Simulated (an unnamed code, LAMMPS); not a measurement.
# Amorphous 64SiO2-25Y2O3-11Al2O3 (mol %) (164 atoms): cost and accuracy of settings

One fixed geometry of amorphous 64SiO2-25Y2O3-11Al2O3 (mol %) (164 atoms) is solved on a ladder of settings. A setting counts as converged where the r.m.s. difference of forces stays under 1 % of the r.m.s. force.

Calculated with the unnamed code; Kohn-Sham DFT, PBE, PAW (set soft_2), plane waves.

This is a report of a sequence of runs, with most program output left out.

## 1. Set-up

The cell holds 164 atoms: 28 Si, 22 Y, 10 Al and 104 O. Cell: a = 13.108 Å, b = 13.108 Å, c = 13.108 Å, α = 90.0°, β = 90.0°, γ = 90.0°. 164 atoms (28 Si, 22 Er, 10 Al, 104 O) placed at random at 4.5 g/cm³, melted at 5000 K for 10 ps at fixed volume with the Morse and Coulomb pair potential with partial charges (Pedone, Malavasi, Menziani, Cormack and Segre, J. Phys. Chem. B 110, 11780 (2006)). Quenched from 5000 K to 300 K at 30 K/ps and fixed volume, held 10 ps at zero pressure, then minimised at fixed cell. Then Er was replaced by Y and the cell scaled by 1.01 (the potential has no terms for the new elements, so the cell is a start for a DFT relaxation).

What the set-up can't give: The quench rate of 30 K/ps is orders of magnitude faster than experiment, which tends to freeze in extra defects. The network of bonds at the start is that of the classical potential that made the cell, and needn't be the one that DFT or experiment would give. Only the Γ point is sampled, in a cell whose shortest periodic width is 13 Å.

## 2. The classical run that made the cell

A classical potential supplies the starting structure, since it reaches far longer times than DFT.

This step: classical MD, Morse and Coulomb pair potential with partial charges (Pedone, Malavasi, Menziani, Cormack and Segre, J. Phys. Chem. B 110, 11780 (2006)) (LAMMPS 22 Jul 2025 - Update 4).

in.lmp

```
# melt-quench of Si28Er22Al10O104
units metal
atom_style charge
boundary p p p
region box block 0 13.3129 0 13.3129 0 13.3129
create_box 4 box
mass 1 28.0850   # Si
mass 2 167.2590   # Er
mass 3 26.9815   # Al
mass 4 15.9990   # O
create_atoms 1 random 28 422297 NULL overlap 1.5 maxtry 2000
create_atoms 2 random 22 422304 NULL overlap 1.5 maxtry 2000
create_atoms 3 random 10 422311 NULL overlap 1.5 maxtry 2000
create_atoms 4 random 104 422318 NULL overlap 1.5 maxtry 2000
pair_style hybrid/overlay pedone 5.5 coul/long 8.0
pair_coeff * * coul/long
pair_coeff 1 4 pedone 0.340554 2.006700 2.100000 1   # Si-O
pair_coeff 2 4 pedone 0.040448 2.294078 2.837722 3   # Er-O
pair_coeff 3 4 pedone 0.361581 1.900442 2.164818 0.9   # Al-O
pair_coeff 4 4 pedone 0.042395 1.379316 3.618701 22   # O-O
set type 1 charge 2.4
set type 2 charge 1.8
set type 3 charge 1.8
set type 4 charge -1.2
kspace_style pppm 1.0e-4
neigh_modify delay 0 every 1 check yes
thermo_style custom step time temp pe press density
thermo_modify norm yes
timestep 0.002
thermo 100
min_style cg
minimize 1e-4 1e-4 200 2000
reset_timestep 0
velocity all create 5000 422298 mom yes dist gaussian
# [... 14 lines left out ...]
thermo 1666
fix md all npt temp 300 300 0.2 iso 0 0 2
run 5000 post no
unfix md
thermo 100
min_style cg
minimize 0 1e-3 2000 20000
write_dump all custom glass.dump id type xs ys zs modify sort id
```

On the command line:

```bash
> lmp -in in.lmp -log none -nocite
```

## 3. Plane-wave single point

The first run fixes the reference, at a cutoff of 420 eV.

input.yaml

```yaml
crystal:
  lattice:
    - [13.10752, 0.0, 0.0]
    - [0.0, 13.10752, 0.0]
    - [0.0, 0.0, 13.10752]
  atoms:
    - { symbol: Si, position: [0.18334, 0.1532, 0.70292] }
    - { symbol: Si, position: [0.45595, 0.08447, 0.99031] }
    - { symbol: Si, position: [0.89561, 0.61822, 0.62064] }
    - { symbol: Si, position: [0.39572, 0.47898, 0.58614] }
    - { symbol: Si, position: [0.99748, 0.29303, 0.48566] }
    - { symbol: Si, position: [0.76005, 0.38195, 0.88927] }
    - { symbol: Si, position: [0.68018, 0.08838, 0.17639] }
    - { symbol: Si, position: [0.96172, 0.03418, 0.94176] }
    - { symbol: Si, position: [0.77967, 0.00379, 0.65756] }
    - { symbol: Si, position: [0.23447, 0.07123, 0.92408] }
    - { symbol: Si, position: [0.33166, 0.86137, 0.66728] }
    - { symbol: Si, position: [0.37796, 0.12813, 0.4331] }
    - { symbol: Si, position: [0.35432, 0.58641, 0.97594] }
    - { symbol: Si, position: [0.99829, 0.69849, 0.26816] }
    - { symbol: Si, position: [0.2079, 0.9411, 0.24636] }
    - { symbol: Si, position: [0.4579, 0.84207, 0.02053] }
    - { symbol: Si, position: [0.01906, 0.79918, 0.88592] }
    - { symbol: Si, position: [0.26873, 0.80518, 0.43176] }
    - { symbol: Si, position: [0.19146, 0.56179, 0.28432] }
    - { symbol: Si, position: [0.65386, 0.81216, 0.63054] }
    - { symbol: Si, position: [0.41361, 0.64765, 0.75203] }
    - { symbol: Si, position: [0.70583, 0.10148, 0.45494] }
    - { symbol: Si, position: [0.50366, 0.3022, 0.70251] }
    - { symbol: Si, position: [0.99306, 0.3865, 0.97092] }
    - { symbol: Si, position: [0.62811, 0.79817, 0.87872] }
    - { symbol: Si, position: [0.65511, 0.67645, 0.27837] }
    - { symbol: Si, position: [0.17296, 0.36212, 0.80241] }
    - { symbol: Si, position: [0.22936, 0.36006, 0.18818] }
    - { symbol: "Y", position: [0.40048, 0.7091, 0.19904] }
    - { symbol: "Y", position: [0.09556, 0.03725, 0.44431] }
    - { symbol: "Y", position: [0.95403, 0.18824, 0.71979] }
    - { symbol: "Y", position: [0.60077, 0.54122, 0.06841] }
    [... 126 atom lines left out ...]
    - { symbol: O, position: [0.7894, 0.05563, 0.22128] }
    - { symbol: O, position: [0.11246, 0.32582, 0.51332] }
    - { symbol: O, position: [0.92754, 0.74213, 0.93535] }
    - { symbol: O, position: [0.90841, 0.72366, 0.55483] }
    - { symbol: O, position: [0.59069, 0.32112, 0.60791] }
    - { symbol: O, position: [0.49271, 0.91846, 0.36879] }
kpoints:
  mp_grid: { grid: [1, 1, 1] }
hamiltonian:
  xc: pbe
scf:
  occupations: { method: fixed }
output:
  forces: true
  stress: true
  populations: true
  dos:
    method: { smearing: { sigma: 0.15 } }
    de: 0.1
    projected: { site_lists: { Al: [Al], O: [O], Si: [Si], "Y": ["Y"] } }
  eigenvalues: true
  write_density: true
  write_potential: true
  volumetric_format: npy
```

On the command line:

```bash
> dft run input.yaml --threads 4 --pin off --max-ram 15872MiB --backend cpu --events-out ev --progress --plain --runs-dir out
```

Elapsed: 56 s, on 4 threads of Intel Xeon Platinum 8488C (Sapphire Rapids), shared host; peak memory 3.9 GiB; 3.1 min of CPU time.

Read from the output:

- free energy: -167090.7370 eV
- free energy per atom: -1018.8460 eV/atom
- SCF cycles: 10
- pressure: 1.887 GPa
- r.m.s. force component: 0.743 eV/Å
- longest force: 2.534 eV/Å
- Fermi energy: 5.684 eV
- gap (highest filled to lowest empty level): 2.803 eV
- spilling of the projection: 0.008711

The r.m.s. force component of 0.74 eV/Å and the pressure of 1.9 GPa set the scale for the differences below.

## 4. Functional revPBE

This functional strengthens the gradient correction of exchange, which tends to weaken binding against PBE.

This step: Kohn-Sham DFT, revPBE, PAW (set soft_2), plane waves (unnamed code).

input.yaml, the sections that differ from step 3:

```yaml
hamiltonian:
  xc: revpbe
output:
  forces: true
  stress: true
  populations: true
  dos:
    method: { smearing: { sigma: 0.1 } }
    de: 0.1
    projected: { site_lists: { Al: [Al], O: [O], Si: [Si], "Y": ["Y"] } }
  eigenvalues: true
# crystal, kpoints, scf: as in step 3
```

Wall time 43 s (4 threads); peak memory 3.9 GiB.

Forces differ from the reference by 39 meV/Å r.m.s., 5.3 % of their size; the pressure by +2.5 GPa and the gap by +0.087 eV.

## 5. Functional r2SCAN (500 eV)

The meta-GGA r2SCAN uses the kinetic energy density as well as the density and its gradient. Besides, the cutoff goes from 420 to 500 eV.

This step: Kohn-Sham DFT, r2SCAN, PAW (set soft_2), plane waves (unnamed code).

Changes to input.yaml since step 4:

```diff
@@ -10,3 +10,3 @@
 hamiltonian:
-  xc: revpbe
+  xc: r2scan
 scf:
@@ -16,3 +16,3 @@
   stress: true
-  populations: true
+  populations: intrinsic
   dos:
```

It took 1.8 min on 4 threads; peak memory 7 GiB; 6.8 min of CPU time.

Forces differ from the reference by 152 meV/Å r.m.s., 20 % of their size; the pressure by -4.0 GPa and the gap by +0.45 eV. It took 1.8 min and 10 cycles; the reference's time can't be set against it, since the two runs asked for unlike analyses.

## 6. Cutoff 200 eV

A lower cutoff means fewer plane waves; the question is what that does to the forces. It goes from 420 to 200 eV.

This step: Kohn-Sham DFT, PBE, PAW (set soft_2), plane waves (unnamed code).

Changes to input.yaml since step 5:

```diff
@@ -10,3 +10,3 @@
 hamiltonian:
-  xc: r2scan
+  xc: pbe
 scf:
@@ -16,3 +16,3 @@
   stress: true
-  populations: intrinsic
+  populations: true
   dos:
@@ -22 +22,3 @@
   eigenvalues: true
+basis:
+  ecutwfc: "200 eV"
```

Wall time 24 s (4 threads); peak memory 1.6 GiB; 82 s of CPU time.

The program notes that the cutoff lies under the one recommended for these potentials.

Forces differ from the reference by 389 meV/Å r.m.s., 52 % of their size, far over a tolerance of 1 %; the energy by +4329 meV/atom, the pressure by +0.73 GPa and the gap by -0.10 eV. The setting is coarser than the default on purpose.

## 7. Support functions medium

The cell is solved in localised support functions. Besides, the program derives a nominal cutoff of 464 eV for this run, against the reference's 420.

This step: Kohn-Sham DFT, PBE, PAW (set soft_2), localised support functions (medium) (unnamed code).

input.yaml, the sections that differ from step 6:

```yaml
scf:
  occupations: { method: fixed }
  eigensolver: { kind: { support_functions: { accuracy: medium } } }
  max_iter: 150
output:
  forces: true
  stress: true
  populations: true
  dos:
    method: { smearing: { sigma: 0.08 } }
    de: 0.1
    projected: { site_lists: { Al: [Al], O: [O], Si: [Si], "Y": ["Y"] } }
  eigenvalues: true
# crystal, kpoints, hamiltonian: as in step 6
# basis: removed
```

The job ended after 3.9 min (4 threads; peak memory 5.2 GiB; 15 min of CPU time).

The program notes that the band table was not solved further than the SCF left it and it switched symmetry off.

Keys that differ from the reference: support_functions.accuracy = "medium" and scf.max_iter = 150.

Forces differ from the reference by 0.65 meV/Å r.m.s., 0.088 % of their size, well within a tolerance of 1 %; the energy by -4.9 meV/atom. It took 3.9 min and 15 cycles; the reference's time can't be set against it, since the two runs asked for unlike analyses.

## 8. Other settings

Changed here: hamiltonian.hubbard.double_counting = "fll", hamiltonian.hubbard.sites = [{"species": "Y", "l": "d", "u_eff": 5.0}], scf.occupations.method = "cold" and scf.occupations.width = 0.1.

This step: Kohn-Sham DFT, PBE+U, PAW (set soft_2), plane waves (unnamed code).

input.yaml, the sections that differ from step 7:

```yaml
hamiltonian:
  xc: pbe
  hubbard: { sites: [{ species: "Y", l: d, u_eff: 5.0 }], double_counting: fll }
scf:
  occupations: { method: cold, width: 0.1 }
# crystal, kpoints, output: as in step 7
```

The job ended after 57 s (4 threads; peak memory 4.1 GiB; 3.6 min of CPU time).

Forces differ from the reference by 186 meV/Å r.m.s., 25 % of their size; the pressure by +2.6 GPa and the gap by +0.23 eV.

## 9. What each setting buys

Differences are against the plane-wave reference (Kohn-Sham DFT, PBE, PAW (set soft_2), plane waves), whose r.m.s. force component is 0.743 eV/Å. Energies are set beside the reference only for runs with its functional, potentials and electron count. The program adds a Pulay correction for the finite basis to its stress, so pressure follows the cutoff otherwise than in a code without one. Times are for 4 threads of Intel Xeon Platinum 8488C (Sapphire Rapids), shared host. The reference's time includes grids, which some other runs skip.

```csv
run,"Δ force, r.m.s. (meV/Å)",share of r.m.s. force (%),Δ energy (meV/atom),Δ pressure (GPa),Δ gap (eV),cycles,time,host memory (GiB)
reference,-,-,-,-,-,10,56 s,3.9
functional revPBE,39.3,5.29,-,2.49,0.0875,10,43 s,3.9
functional r2SCAN (500 eV),152,20.4,-,-4.04,0.450,10,1.8 min,7.0
cutoff 200 eV,389,52.3,4329,0.730,-0.104,12,24 s,1.6
support functions medium,0.653,0.0878,-4.87,0.0062,-2.0e-4,15,3.9 min,5.2
"hamiltonian.hubbard.double_counting = "fll", hamiltonian.hubbard.sites = [{"species": "Y", "l": "d", "u_eff": 5.0}], scf.occupations.method = "cold" and scf.occupations.width = 0.1",186,25.0,-,2.57,0.231,13,57 s,4.1
```

## 10. The reference in detail

The comparisons rest on this run, so its electronic structure is set out here.

Neighbours are counted within 2.12 Å (O-Si), 3.00 Å (O-Y), 2.19 Å (O-Al).

Length of the force by element and coordination:

```csv
element,coordination,atoms,mean length of the force (eV/Å),spread,least,most
Al,all,10,0.992,0.359,0.528,1.52
O,all,104,1.22,0.510,0.117,2.53
O,2,40,1.27,0.550,0.445,2.53
O,3,53,1.20,0.490,0.117,2.44
O,4,11,1.11,0.418,0.381,1.74
Si,all,28,1.11,0.459,0.248,2.16
Y,all,22,1.20,0.557,0.362,2.36
Y,5,5,1.30,0.510,0.647,1.97
Y,6,13,1.24,0.572,0.362,2.36
Y,7,4,0.940,0.480,0.433,1.63
```

Löwdin charges by element and coordination (they lack the spilled electrons, 0.054 e an atom on average):

```csv
element,coordination,atoms,mean charge (e),spread,least,most
Al,all,10,1.34,0.0503,1.23,1.42
O,all,104,-0.782,0.0341,-0.878,-0.679
O,2,40,-0.807,0.0275,-0.878,-0.771
O,3,53,-0.769,0.0257,-0.835,-0.693
O,4,11,-0.747,0.0283,-0.781,-0.679
Si,all,28,1.71,0.0259,1.66,1.76
Y,all,22,1.31,0.0575,1.15,1.41
Y,5,5,1.35,0.051,1.25,1.41
Y,6,13,1.29,0.0537,1.15,1.36
Y,7,4,1.33,0.0444,1.27,1.39
```

States in the cell by windows of 1 eV, zero at the Fermi level; the larger projections on atomic orbitals stand beside the total:

```csv
from (eV),to (eV),total,O p,Y d
-14,-10,0.0,0.0,0.0
-10,-9,3.7,2.4,0.0
-9,-8,17.5,11.7,0.2
-8,-7,22.2,15.4,0.4
-7,-6,33.0,24.2,0.8
-6,-5,70.7,53.6,3.2
-5,-4,78.1,62.1,4.2
-4,-3,121.2,103.8,7.0
-3,-2,129.2,116.4,6.0
-2,-1,110.6,103.4,3.0
-1,0,36.5,34.5,0.8
0,1,1.4,1.3,0.0
1,2,0.0,0.0,0.0
2,3,1.9,0.2,1.2
3,4,18.9,1.6,14.1
4,5,55.5,4.8,41.3
```

With fixed occupations the program's Fermi level is the highest filled level; weight inside the gap is the broadening of levels at its edges.

Between -26 and -14 eV lie 340 more states.

The stored curve holds about 964 of the 1008 electrons; the rest, give or take the few that broadening carries across the Fermi level, lie in deeper levels below its range.

The levels nearest the highest filled one (over half full), pooled over k-points and spins:

```csv
level less the highest filled one (eV),occupation
-0.603,2
-0.554,2
-0.428,2
-0.292,2
-0.117,2
0,2
2.80,0
3.39,0
3.44,0
3.45,0
3.51,0
3.67,0
```

Valence density in the ac plane at fractional y = 0.024, with atoms of Si and Y and Al and O within 0.2 Å of it. It is the smooth field of the valence electrons, not physical close to the nuclei.

Values in e/Å³, 13 rows by 16 columns, each cell a mean:
```
0.2 0.1 0.1 0.6 0.4 0.2 0.3 0.6 0.2 0.0 0.1 0.1 0.8 4.2 1.2 0.2
0.2 0.1 0.2 0.4 0.2 0.1 0.1 0.0 0.0 0.0 0.1 0.1 0.3 1.5 0.5 0.2
0.1 0.1 0.4 0.7 0.1 0.0 0.0 0.0 0.0 0.0 0.5 1.1 0.2 0.1 0.1 0.1
0.3 0.4 0.2 0.1 0.1 0.3 0.6 0.1 0.0 0.1 1.8 4.0 0.6 1.0 3.5 0.6
0.2 0.4 0.1 0.0 0.0 0.2 0.5 0.1 0.0 0.0 0.1 0.4 0.3 0.7 1.9 0.4
0.1 0.2 0.1 0.0 0.0 0.1 1.1 0.7 0.0 0.0 0.0 0.3 0.8 0.2 0.1 0.0
0.4 1.9 0.9 0.0 0.0 0.2 2.5 1.5 0.1 0.0 0.2 0.4 0.3 0.1 0.1 0.1
0.7 2.7 1.3 0.1 0.1 0.1 0.2 0.1 0.1 0.1 1.3 2.0 0.2 0.1 1.7 1.2
0.2 0.4 0.3 0.1 0.1 0.1 0.1 0.1 0.1 0.1 0.3 0.4 0.1 0.2 2.1 1.5
0.2 3.0 3.1 0.3 0.3 0.7 0.2 0.1 0.5 2.6 0.7 0.2 1.3 0.7 0.2 0.2
0.1 0.7 0.7 0.1 0.3 0.7 0.2 0.1 0.5 2.5 0.9 0.4 1.5 0.7 0.3 0.3
1.3 0.1 0.0 0.0 0.0 0.0 0.1 0.2 0.1 0.1 0.5 0.8 0.2 0.1 0.2 1.8
1.9 0.1 0.1 0.1 0.1 0.0 0.2 0.7 0.2 0.1 0.8 1.4 0.3 0.2 0.3 2.8
```
Columns run along a (13.1 Å), rows up along c (13.1 Å). Atoms in or near the plane, at fractional coordinates: Si at (0.96, 0.94), Y at (0.10, 0.44), Al at (0.45, 0.23), O at (0.99, 0.06), O at (0.90, 0.70), O at (0.12, 0.25), O at (0.59, 0.22), O at (0.84, 0.93), O at (0.69, 0.74).

Electrostatic potential energy in the ac plane at fractional y = 0.024, with atoms of Si and Y and Al and O within 0.2 Å of it. With pseudopotentials it is smooth inside the atoms' cores, unlike the true potential.

Ten even steps from '0' (-37 eV) to '9' (12 eV), each cell a mean:
```
3799999766799987557899999887774256200
1689998522589998888999998888850014100
6899998644689999999999998878886567533
8999999888899999999999998888899999888
9888998789999999999999999889999999999
8777889999999999999999995225999998998
7556789999999888899999994003667721388
7666789999999766789999999763002410278
8888899999999866788999999973001677899
9999999999999888889999999987556899999
9988889999999974589999999998789999999
8754467899999930159999999988999999999
7400015899999975689999998778899999998
7300005899999888999999996337899998788
8632247899999999999999996348999972027
9887788999999999999999999899999983138
9997678889999998778999999999999998889
8972015888998875655774468999867987778
8984137888976766775640027788324886557
8899899999999976556885466568767887667
8999999999999998888999987778999998888
3799999999999999999999998678999999852
0699999999999999888999996337788999820
5899999999999987657899999776678998753
```
Columns run along a (13.1 Å; values clipped at the 3rd and 97th percentile), rows up along c (13.1 Å). Atoms in or near the plane, at fractional coordinates: Si at (0.96, 0.94), Y at (0.10, 0.44), Al at (0.45, 0.23), O at (0.99, 0.06), O at (0.90, 0.70), O at (0.12, 0.25), O at (0.59, 0.22), O at (0.84, 0.93), O at (0.69, 0.74).

Mean Löwdin charges: Al +1.34, O -0.78, Si +1.71, Y +1.31 e (they miss 0.87 % of the electrons, so they add up to more than the cell's charge). The largest share in the top eV of filled states is O p (96 % of the projected weight), and in the lowest eV of empty states Y d (74 % of the projected weight).

(Part 1 of 2 ends here.)

[Logs are printed without paths, hosts, clocks, repeated set-up lines and the standing remarks that a program may print on its own settings, such as how far it seeks lower states.]

[Hosts, paths, dates, database ids (printed as entryN), source tags and the programs' standing remarks are cut or masked in the printed files.]
